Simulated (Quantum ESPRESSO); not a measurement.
# NaI: heat capacity C_V against temperature, fitted and tested on a withheld row

System: NaI, 1 Na and 1 I in the cell, space group Fm-3m. Cell as run: a = 4.429, b = 4.429, c = 4.429 Å, angles 60.0, 60.0, 60.0°, 2 atoms. From the study “NaI (Fm-3m): from the cell to the phonon bands”.

Method: DFT LDA, scalar-relativistic, plane waves, PseudoDojo norm-conserving pseudopotentials (Quantum ESPRESSO 7.5). Settings shared by all rows: cutoff 97 Ry, 8×8×8 k-mesh, fixed occupations, 4×4×4 q-mesh, acoustic sum rule “simple”, DOS mesh 12×12×12. These are harmonic frequencies at zero temperature: anharmonic shifts and linewidths and thermal expansion are left out. Spin-orbit coupling is left out, which can matter for the heavy elements here.

Harmonic thermodynamic functions per atom, summed over the density of states scaled to three modes an atom; melting is ignored.

Results; the value marked ? is withheld:

| temperature (K) | heat capacity C_V (J/mol-atom/K) |
| --- | --- |
| 0 | 0.00 |
| 50 | 13.98 |
| 100 | 20.82 |
| 200 | 23.77 |
| 300 | 24.41 |
| 400 | 24.64 |
| 500 | 24.75 |
| 600 | 24.81 |
| 700 | 24.84 |
| 800 | 24.87 |
| 900 | 24.88 |
| 1000 | ? |

Q: Fit the rows given and predict the heat capacity C_V at temperature = 1000 K.

**Law.** At high temperature the harmonic heat capacity approaches 3R as C_V = 3R (1 − Θ²/20T² + b/T⁴), a parabola in 1/T², with Θ the second-moment Debye temperature. Only rows above 0.85 × 3R are used. In symbols, C_V = c0 + c1 w + c2 w², w = 10⁴/T², with heat capacity C_V in J/mol-atom/K.

**Fit.** Least squares on 8 rows gives c0 = 24.9425, c1 = -4.871 and c2 = 0.72339.

| temperature (K) | w | computed | fit | computed − fit |
| --- | --- | --- | --- | --- |
| 200 | 0.25 | 23.77 | 23.770 | 0.000 |
| 300 | 0.11111 | 24.41 | 24.410 | 0.000 |
| 400 | 0.0625 | 24.64 | 24.641 | -0.001 |
| 500 | 0.04 | 24.75 | 24.749 | 0.001 |
| 600 | 0.027778 | 24.81 | 24.808 | 0.002 |
| 700 | 0.020408 | 24.84 | 24.843 | -0.003 |
| 800 | 0.015625 | 24.87 | 24.867 | 0.003 |
| 900 | 0.012346 | 24.88 | 24.882 | -0.002 |

The intercept, 24.94, stands against 3R = 24.94 J/(mol K). From the linear term, Θ = √(−20 × 10⁴ c1 / c0) = 198 K.

**Prediction.** At temperature = 1000 K, w = 0.01, so the law predicts 24.894 J/mol-atom/K. The computed value is 24.89 J/mol-atom/K, within one unit of its last digit of the prediction. The row lies beyond the fitted rows, so this is an extrapolation. The miss is of the size of the rounding of the printed values.

Wall times in the study that this comes from, which may hold more runs than are used here (LDA, NaI, 2 atoms, k-mesh 8×8×8, cutoff 97 Ry), on shared hosts:

| program | run | q-mesh | hardware | wall time |
| --- | --- | --- | --- | --- |
| Quantum ESPRESSO's pw.x | SCF | – | 4 MPI ranks of Intel Xeon at 2.70GHz | 12 s |
| Quantum ESPRESSO's ph.x | phonons by linear response | 4×4×4 | 4 MPI ranks of Intel Xeon at 2.70GHz | 82 min |
| Quantum ESPRESSO's matdyn.x | phonon density of states | 4×4×4 | 1 thread of Intel Xeon at 2.70GHz | 4.1 s |

Each time is that of one step. Some steps read the files of earlier runs, which need not all be listed here.

[Hosts, paths, dates, database ids (printed as entryN), source tags and the programs' standing remarks are cut or masked in the printed files.]
